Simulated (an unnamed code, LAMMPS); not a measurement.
# Which site? S in place of O in glassy 43SiO2-29B2O3-14K2O-14Al2O3 (mol %) (81 atoms)

At which site of glassy 43SiO2-29B2O3-14K2O-14Al2O3 (mol %) (81 atoms) does S in place of O cost least, and what about the site decides it?

Main program and level: unnamed code; Kohn-Sham DFT, r2SCAN, PAW (set soft_2), plane waves.

## 1. The structure

The cell holds 81 atoms: 9 Si, 12 B, 6 K, 6 Al and 48 O. Cell: a = 10.172 Å, b = 10.172 Å, c = 10.172 Å, α = 90.0°, β = 90.0°, γ = 90.0°. 81 atoms (9 Si, 12 B, 6 K, 6 Al, 48 O) placed at random at 2.31 g/cm³, melted at 3000 K for 20 ps at fixed volume with the Buckingham and Coulomb pair potential of Guillot and Sator (Geochim. Cosmochim. Acta 71, 1249 (2007)) with the boron terms of Wang et al. (J. Non-Cryst. Solids 498, 294 (2018)). Quenched from 3000 K to 300 K at 10 K/ps and fixed volume, held 10 ps at zero pressure.

What the set-up can't give: The quench rate of 10 K/ps is orders of magnitude faster than experiment, which tends to freeze in extra defects. The starting topology of bonds comes from the classical model, and needn't be the one that DFT or experiment would give. Only the Γ point is sampled, in a cell whose shortest periodic width is 10 Å.

## 2. Single point at the start

The forces at the start show how far the geometry lies from a minimum of this functional.

Input file input.yaml:

```yaml
crystal:
  lattice:
    - [10.17169, 0.0, 0.0]
    - [0.0, 10.17169, 0.0]
    - [0.0, 0.0, 10.17169]
  atoms:
    - { symbol: Si, position: [0.99286, 0.34855, 0.55955] }
    - { symbol: Si, position: [0.8252, 0.54344, 0.72978] }
    - { symbol: Si, position: [0.24648, 0.88011, 0.23377] }
    - { symbol: Si, position: [0.82065, 0.2697, 0.16148] }
    - { symbol: Si, position: [0.5241, 0.63258, 0.06219] }
    - { symbol: Si, position: [0.05678, 0.70112, 0.86783] }
    - { symbol: Si, position: [0.65643, 0.76223, 0.31353] }
    - { symbol: Si, position: [0.36922, 0.01857, 0.7009] }
    - { symbol: Si, position: [0.65348, 0.37381, 0.9326] }
    - { symbol: B, position: [0.43879, 0.85844, 0.45762] }
    - { symbol: B, position: [0.46553, 0.31062, 0.72862] }
    - { symbol: B, position: [0.11086, 0.69229, 0.5465] }
    - { symbol: B, position: [0.91663, 0.6627, 0.36214] }
    - { symbol: B, position: [0.2772, 0.60581, 0.22092] }
    - { symbol: B, position: [0.2068, 0.12135, 0.34854] }
    - { symbol: B, position: [0.09622, 0.92108, 0.71384] }
    - { symbol: B, position: [0.94874, 0.06098, 0.54865] }
    - { symbol: B, position: [0.45191, 0.81352, 0.85858] }
    - { symbol: B, position: [0.6021, 0.39556, 0.29971] }
    - { symbol: B, position: [0.32846, 0.5428, 0.4873] }
    - { symbol: B, position: [0.04878, 0.72286, 0.1647] }
    - { symbol: K, position: [0.65759, 0.13747, 0.47416] }
    - { symbol: K, position: [0.78961, 0.91374, 0.966] }
    - { symbol: K, position: [0.19819, 0.34426, 0.94833] }
    - { symbol: K, position: [0.7464, 0.84444, 0.6294] }
    - { symbol: K, position: [0.1062, 0.11506, 0.97515] }
    - { symbol: K, position: [0.52386, 0.06802, 0.05285] }
    - { symbol: Al, position: [0.26743, 0.27938, 0.60127] }
    - { symbol: Al, position: [0.30577, 0.57749, 0.72008] }
    - { symbol: Al, position: [0.31748, 0.38082, 0.29107] }
    - { symbol: Al, position: [0.58122, 0.50936, 0.5564] }
    - { symbol: Al, position: [0.88413, 0.96441, 0.28161] }
    - { symbol: Al, position: [0.04138, 0.44982, 0.24753] }
    - { symbol: O, position: [0.32581, 0.39642, 0.47398] }
    - { symbol: O, position: [0.97804, 0.61205, 0.24259] }
    - { symbol: O, position: [0.71666, 0.90667, 0.25706] }
    - { symbol: O, position: [0.89664, 0.46529, 0.61246] }
    - { symbol: O, position: [0.55021, 0.35622, 0.62777] }
    - { symbol: O, position: [0.21584, 0.1442, 0.48322] }
    - { symbol: O, position: [0.45632, 0.94321, 0.81798] }
    - { symbol: O, position: [0.33172, 0.60058, 0.35756] }
    - { symbol: O, position: [0.59605, 0.49324, 0.02395] }
    - { symbol: O, position: [0.40076, 0.18089, 0.68924] }
    - { symbol: O, position: [0.04747, 0.69158, 0.02677] }
    - { symbol: O, position: [0.60801, 0.48656, 0.39749] }
    - { symbol: O, position: [0.97667, 0.83576, 0.20321] }
    - { symbol: O, position: [0.98924, 0.99888, 0.66233] }
    - { symbol: O, position: [0.20436, 0.48194, 0.21443] }
    - { symbol: O, position: [0.37574, 0.60884, 0.1192] }
    - { symbol: O, position: [0.68999, 0.5963, 0.65976] }
    - { symbol: O, position: [0.95043, 0.3569, 0.14608] }
    - { symbol: O, position: [0.21592, 0.99634, 0.72739] }
    - { symbol: O, position: [0.20456, 0.58689, 0.55749] }
    - { symbol: O, position: [0.11998, 0.80189, 0.62698] }
    - { symbol: O, position: [0.78429, 0.68004, 0.37276] }
    - { symbol: O, position: [0.35789, 0.40805, 0.73536] }
    - { symbol: O, position: [0.16213, 0.58886, 0.81662] }
    - { symbol: O, position: [0.48056, 0.37731, 0.24329] }
    - { symbol: O, position: [0.93321, 0.19792, 0.5437] }
    - { symbol: O, position: [0.3556, 0.87242, 0.35271] }
    - { symbol: O, position: [0.42796, 0.94011, 0.56912] }
    - { symbol: O, position: [0.9136, 0.65961, 0.79802] }
    - { symbol: O, position: [0.16108, 0.00414, 0.29768] }
    - { symbol: O, position: [0.43181, 0.59311, 0.57443] }
    - { symbol: O, position: [0.71363, 0.32609, 0.26588] }
    - { symbol: O, position: [0.11367, 0.33191, 0.6558] }
    - { symbol: O, position: [0.59832, 0.68303, 0.19534] }
    - { symbol: O, position: [0.86411, 0.12158, 0.20254] }
    - { symbol: O, position: [0.03781, 0.3906, 0.4095] }
    - { symbol: O, position: [0.76798, 0.44114, 0.83724] }
    - { symbol: O, position: [0.56022, 0.80651, 0.43029] }
    - { symbol: O, position: [0.31249, 0.92134, 0.09511] }
    - { symbol: O, position: [0.53937, 0.30515, 0.85107] }
    - { symbol: O, position: [0.06984, 0.86464, 0.84445] }
    - { symbol: O, position: [0.00195, 0.68122, 0.464] }
    - { symbol: O, position: [0.24535, 0.22911, 0.27012] }
    - { symbol: O, position: [0.1859, 0.73, 0.2152] }
    - { symbol: O, position: [0.72377, 0.26186, 0.03371] }
    - { symbol: O, position: [0.903, 0.98726, 0.44839] }
    - { symbol: O, position: [0.37603, 0.72351, 0.7848] }
    - { symbol: O, position: [0.52997, 0.74926, 0.95538] }
kpoints:
  mp_grid: { grid: [1, 1, 1] }
hamiltonian:
  xc: r2scan
scf:
  occupations: { method: gaussian, width: 0.025 }
output:
  forces: true
```

Command:

```sh
> dft run input.yaml --threads 4 --pin off --max-ram 8192MiB --backend cpu --events-out ev --progress --plain --runs-dir out
```

Numbers of over 12 decimals in the logs are rounded to 6 here.

What it wrote:

```text
[...]
Pseudopotentials: kind: paw
Pseudopotential: Si, paw, valence charge 4, recommended cutoff 500 eV (meta_gga), Si.paw
Pseudopotential: B, paw, valence charge 3, recommended cutoff 500 eV (meta_gga), B.paw
Pseudopotential: K, paw, valence charge 9, recommended cutoff 500 eV (meta_gga), K.paw
Pseudopotential: Al, paw, valence charge 3, recommended cutoff 500 eV (meta_gga), Al.paw
Pseudopotential: O, paw, valence charge 6, recommended cutoff 500 eV (meta_gga), O.paw
[... 6 lines on functional and potentials left out ...]
Crystal: 81 atoms, lattice volume = 1052.396 Å³
Basis set: ecut = 500 eV, 26745 PW (Γ), exchange–correlation on 300×300×300 points (64 copies of the dense FFT grid, shifted against one another)
Bands: 297, of which v1, the nominal top of the filled ones, is band 216 counted from 1 (215 counted from 0)
Symmetry: 1 space group operations
Space group: P1 (ITA 1), of the structure as read, at distance tolerance 1.0e-4 Å
k-points: 1
[... 16 lines on functional and potentials left out ...]
Initial density: superposition of atomic densities (neutral atoms: chi_scale 0, normalization atom), corrected by the library's trained network
Initial wavefunctions: pseudopotential atomic-orbital guess
[...]
SCF iter   1: F=—  HF=-47506.546295 eV  |F-HF|=—  |Δ(HF+E_count)|=         —  Δρ=8.36e-3  dr2=7.36e-1  dr2_τ=6.76e0  ethr=1.77e-3  ⟨swp⟩=7.0  Hψ=1449  notcnv=0  defer=68
preconditioner: auto → Resta (q_TF=auto, 2.352 Å⁻¹)  ε∞=2.9  [insulator: Δε(μ)=3.633 eV  Ē_g=16.933 eV  σ=0.025 eV  W_gap=1.00  n_scr=250 (ndim 8)  ℏωp=23.5 eV  f_vac=0.144  D(μ)=0.00/eV (n_scr^D=0)  ε∞_Penn≈2.9]
SCF iter   2: F=—  HF=-47509.021432 eV  |F-HF|=—  |Δ(HF+E_count)|=    2.48e0  Δρ=4.96e-3  dr2=1.65e-1  dr2_τ=1.70e-2  ethr=1.70e-4  ⟨swp⟩=3.0  Hψ=562  notcnv=0  defer=76
SCF iter   3: F=—  HF=-47509.007051 eV  |F-HF|=—  |Δ(HF+E_count)|=   1.44e-2  Δρ=1.28e-3  dr2=1.71e-2  dr2_τ=2.59e-3  ethr=3.81e-5  ⟨swp⟩=2.0  Hψ=389  notcnv=0  defer=29
automatic band count: iteration 3 solves 250 bands in place of 297: the levels show a gap, and the empty bands left out lie too high to hold charge; the band table lists the bands solved (type scf.n_extra_bands for more)
SCF iter   4: F=—  HF=-47509.006178 eV  |F-HF|=—  |Δ(HF+E_count)|=   8.73e-4  Δρ=5.09e-4  dr2=2.31e-3  dr2_τ=3.88e-4  ethr=3.97e-6  ⟨swp⟩=2.0  Hψ=416  notcnv=0  defer=29
SCF iter   5: F=—  HF=-47509.006101 eV  |F-HF|=—  |Δ(HF+E_count)|=   7.66e-5  Δρ=1.67e-4  dr2=3.86e-4  dr2_τ=2.93e-5  ethr=5.35e-7  ⟨swp⟩=3.0  Hψ=388  notcnv=0  defer=29
[...]
SCF iter   9: F=—  HF=-47509.004499 eV  |F-HF|=—  |Δ(HF+E_count)|=   2.05e-6  Δρ=5.80e-6  dr2=3.58e-7  dr2_τ=4.13e-8  ethr=4.55e-10  ⟨swp⟩=2.0  Hψ=424  notcnv=0  defer=29
SCF iter  10: F=-47509.004500 eV  HF=-47509.004499 eV  |F-HF|=5.85e-8  |Δ(HF+E_count)|=   3.02e-7  Δρ=2.36e-6  dr2=6.59e-8  dr2_τ=6.80e-9  ethr=2.31e-11  ⟨swp⟩=5.0  Hψ=877  notcnv=0
SCF 1 converged in 10 iterations: F = -47509.004500 eV  dr2 = 6.59e-8
[...]
SCF converged after 10 iterations
Free energy (F): -47509.004500 eV
Harris-Foulkes:  -47509.004499 eV  (|F-HF|=5.85e-8)
Internal energy: -47509.004500 eV  (E = F + TS)
E sigma→0 (E₀):  -47509.004500 eV
Fermi energy:    5.381561 eV
--- Per-component energies (eV) ---
[...]
Σ components = -47509.004500   (vs F -47509.004500, Δ=0.00e0)
--- Forces (eV/Å), atoms counted from 1 ---
  atom   1  Si     0.50268460    -0.10108597    -2.47087905
  atom   2  Si    -1.96470969    -0.29137188    -0.56105355
  atom   3  Si     2.82521493     2.91867627    -1.29548446
  atom   4  Si    -0.67295820    -0.97019025     1.41849469
[...]
atom  81  O      0.82557199     2.09647655    -0.65557605
  max |Σ_I F_I| component: 1.67e-4 eV/Å
```

The job ended after 24 s (4 threads of AMD EPYC 7R13 (Zen 3), shared host; peak memory 2.6 GiB; 91 s of CPU time).

The r.m.s. force at the start is 1.2 eV/Å.

## 3. Relaxation

The atoms are relaxed in the fixed cell, aiming at the force tolerance of the input.

Input file input.yaml:

```yaml
crystal:
  lattice:
    - [10.17169, 0.0, 0.0]
    - [0.0, 10.17169, 0.0]
    - [0.0, 0.0, 10.17169]
  atoms:
    [... the 81 atom lines of step 2 ...]
kpoints:
  mp_grid: { grid: [1, 1, 1] }
hamiltonian:
  xc: r2scan
scf:
  occupations: { method: gaussian, width: 0.025 }
output:
  forces: true
relax:
  f_tol: 0.05
  max_steps: 120
```

What it wrote:

```text
[...]
Crystal: 81 atoms, lattice volume = 1052.396 Å³
Basis set: ecut = 500 eV, 26745 PW (Γ), exchange–correlation on 300×300×300 points (64 copies of the dense FFT grid, shifted against one another)
Bands: 297, of which v1, the nominal top of the filled ones, is band 216 counted from 1 (215 counted from 0)
Symmetry: 1 space group operations
[...]
k-points: 1
[...]
SCF iter   1: F=—  HF=-47506.546293 eV  |F-HF|=—  |Δ(HF+E_count)|=         —  Δρ=8.36e-3  dr2=7.36e-1  dr2_τ=6.76e0  ethr=1.77e-3  ⟨swp⟩=7.0  Hψ=1449  notcnv=0  defer=68
[...]
SCF iter   7: F=-47509.004496 eV  HF=-47509.004484 eV  |F-HF|=1.17e-5  |Δ(HF+E_count)|=   3.43e-5  Δρ=2.82e-5  dr2=1.14e-5  dr2_τ=1.05e-6  ethr=1.45e-8  ⟨swp⟩=5.0  Hψ=853  notcnv=0
SCF 1 converged in 7 iterations: F = -47509.004496 eV  dr2 = 1.14e-5
[...]
relax step   1: F+E_penalty+E_count = -47509.00449553 eV  Δ(F+E_penalty+E_count) = +0.000e0 eV  max|allowed force component| = 4.790e0 eV/Å  Δτ_max = 0.0000 Å  (7 SCF iters, dr2 threshold 6.25e-5 eV, accepted)
[... from here on, the SCF cycles and remarks between the steps are left out ...]
relax step   2: F+E_penalty+E_count = -47513.14053319 eV  Δ(F+E_penalty+E_count) = -4.136e0 eV  max|allowed force component| = 2.710e0 eV/Å  Δτ_max = 0.1944 Å  (7 SCF iters, dr2 threshold 1.00e-4 eV, accepted)
relax step   3: F+E_penalty+E_count = -47515.56298473 eV  Δ(F+E_penalty+E_count) = -2.422e0 eV  max|allowed force component| = 8.122e-1 eV/Å  Δτ_max = 0.1948 Å  (7 SCF iters, dr2 threshold 1.00e-4 eV, accepted)
relax step   4: F+E_penalty+E_count = -47516.38216674 eV  Δ(F+E_penalty+E_count) = -8.192e-1 eV  max|allowed force component| = 4.596e-1 eV/Å  Δτ_max = 0.1949 Å  (7 SCF iters, dr2 threshold 5.93e-5 eV, accepted)
relax step   5: F+E_penalty+E_count = -47516.82471917 eV  Δ(F+E_penalty+E_count) = -4.426e-1 eV  max|allowed force component| = 6.287e-1 eV/Å  Δτ_max = 0.1959 Å  (7 SCF iters, dr2 threshold 1.90e-5 eV, accepted)
relax step   6: F+E_penalty+E_count = -47517.08723976 eV  Δ(F+E_penalty+E_count) = -2.625e-1 eV  max|allowed force component| = 3.468e-1 eV/Å  Δτ_max = 0.1922 Å  (7 SCF iters, dr2 threshold 1.00e-4 eV, accepted)
relax step   7: F+E_penalty+E_count = -47517.27181895 eV  Δ(F+E_penalty+E_count) = -1.846e-1 eV  max|allowed force component| = 3.237e-1 eV/Å  Δτ_max = 0.2000 Å  (7 SCF iters, dr2 threshold 3.66e-5 eV, accepted)
relax step   8: F+E_penalty+E_count = -47517.42380704 eV  Δ(F+E_penalty+E_count) = -1.520e-1 eV  max|allowed force component| = 3.424e-1 eV/Å  Δτ_max = 0.1950 Å  (7 SCF iters, dr2 threshold 3.19e-5 eV, accepted)
relax step   9: F+E_penalty+E_count = -47517.54073790 eV  Δ(F+E_penalty+E_count) = -1.169e-1 eV  max|allowed force component| = 4.430e-1 eV/Å  Δτ_max = 0.2000 Å  (7 SCF iters, dr2 threshold 1.00e-4 eV, accepted)
relax step  10: F+E_penalty+E_count = -47517.58352555 eV  Δ(F+E_penalty+E_count) = -4.279e-2 eV  max|allowed force component| = 2.986e-1 eV/Å  Δτ_max = 0.2000 Å  (7 SCF iters, dr2 threshold 1.00e-4 eV, accepted)
relax step  11: F+E_penalty+E_count = -47517.62944283 eV  Δ(F+E_penalty+E_count) = -4.592e-2 eV  max|allowed force component| = 2.297e-1 eV/Å  Δτ_max = 0.0690 Å  (6 SCF iters, dr2 threshold 4.05e-5 eV, accepted)
relax step  12: F+E_penalty+E_count = -47517.62611485 eV  Δ(F+E_penalty+E_count) = +3.328e-3 eV  max|allowed force component| = 2.884e-1 eV/Å  Δτ_max = 0.2000 Å  (7 SCF iters, dr2 threshold 2.40e-5 eV, rejected (line search))
relax step  13: F+E_penalty+E_count = -47517.66419140 eV  Δ(F+E_penalty+E_count) = -3.475e-2 eV  max|allowed force component| = 1.542e-1 eV/Å  Δτ_max = 0.0900 Å  (9 SCF iters, accepted)
relax step  14: F+E_penalty+E_count = -47517.68009609 eV  Δ(F+E_penalty+E_count) = -1.590e-2 eV  max|allowed force component| = 9.877e-2 eV/Å  Δτ_max = 0.1000 Å  (7 SCF iters, dr2 threshold 1.07e-5 eV, accepted)
relax step  15: F+E_penalty+E_count = -47517.68523983 eV  Δ(F+E_penalty+E_count) = -5.144e-3 eV  max|allowed force component| = 7.212e-2 eV/Å  Δτ_max = 0.0486 Å  (7 SCF iters, dr2 threshold 4.00e-6 eV, accepted)
relax step  16: F+E_penalty+E_count = -47517.68806511 eV  Δ(F+E_penalty+E_count) = -2.825e-3 eV  max|allowed force component| = 4.126e-2 eV/Å  Δτ_max = 0.0183 Å  (8 SCF iters, accepted)
[...]
SCF iter   2: F=-47517.688065 eV  HF=-47517.688065 eV  |F-HF|=6.45e-9  |Δ(HF+E_count)|=   6.30e-9  Δρ=3.95e-7  dr2=3.35e-9  dr2_τ=1.64e-10  ethr=2.01e-12  ⟨swp⟩=3.0  Hψ=680  notcnv=0
SCF 17 converged in 2 iterations: F = -47517.688065 eV  dr2 = 3.35e-9
SCF converged after 2 iterations
Free energy (F): -47517.688065 eV
[...]
Internal energy: -47517.688065 eV  (E = F + TS)
E sigma→0 (E₀):  -47517.688065 eV
Fermi energy:    5.429196 eV
[...]
Σ components = -47517.688065   (vs F -47517.688065, Δ=0.00e0)
--- Forces (eV/Å), atoms counted from 1 ---
  atom   1  Si     0.00994748    -0.00849399    -0.01557264
  atom   2  Si    -0.02244053    -0.00120026    -0.01249711
  atom   3  Si    -0.01045156     0.00912555     0.02331186
  atom   4  Si     0.02361564    -0.01109852     0.00629648
[...]
atom  81  O      0.00884775    -0.00978934     0.01262970
  max |Σ_I F_I| component: 1.90e-4 eV/Å
--- Relaxed structure (16 steps of the walk, 15 accepted, 0 SCFs on fresh bases) ---
  F+E_penalty+E_count = -47517.68806511 eV   max|allowed force component| = 4.126e-2 eV/Å
  atoms:
    - { symbol: Si, position: [0.996322, 0.332912, 0.560236] }
    - { symbol: Si, position: [0.814323, 0.523097, 0.735840] }
    - { symbol: Si, position: [0.264745, 0.885880, 0.226474] }
    - { symbol: Si, position: [0.818153, 0.263972, 0.165767] }
[...]
- { symbol: O, position: [0.528767, 0.773430, 0.964954] }
```

Wall time 4.9 min (4 threads); peak memory 2.6 GiB.

The relaxation converged after 16 steps, 8.68 eV below its start, with a largest force component of 0.041 eV/Å.

(Continued in part 2 of 3.)

[Logs are printed without paths, hosts, clocks, repeated set-up lines and the standing remarks that a program may print on its own settings, such as how far it seeks lower states.]

[Hosts, paths, dates, database ids (printed as entryN), source tags and the programs' standing remarks are cut or masked in the printed files.]
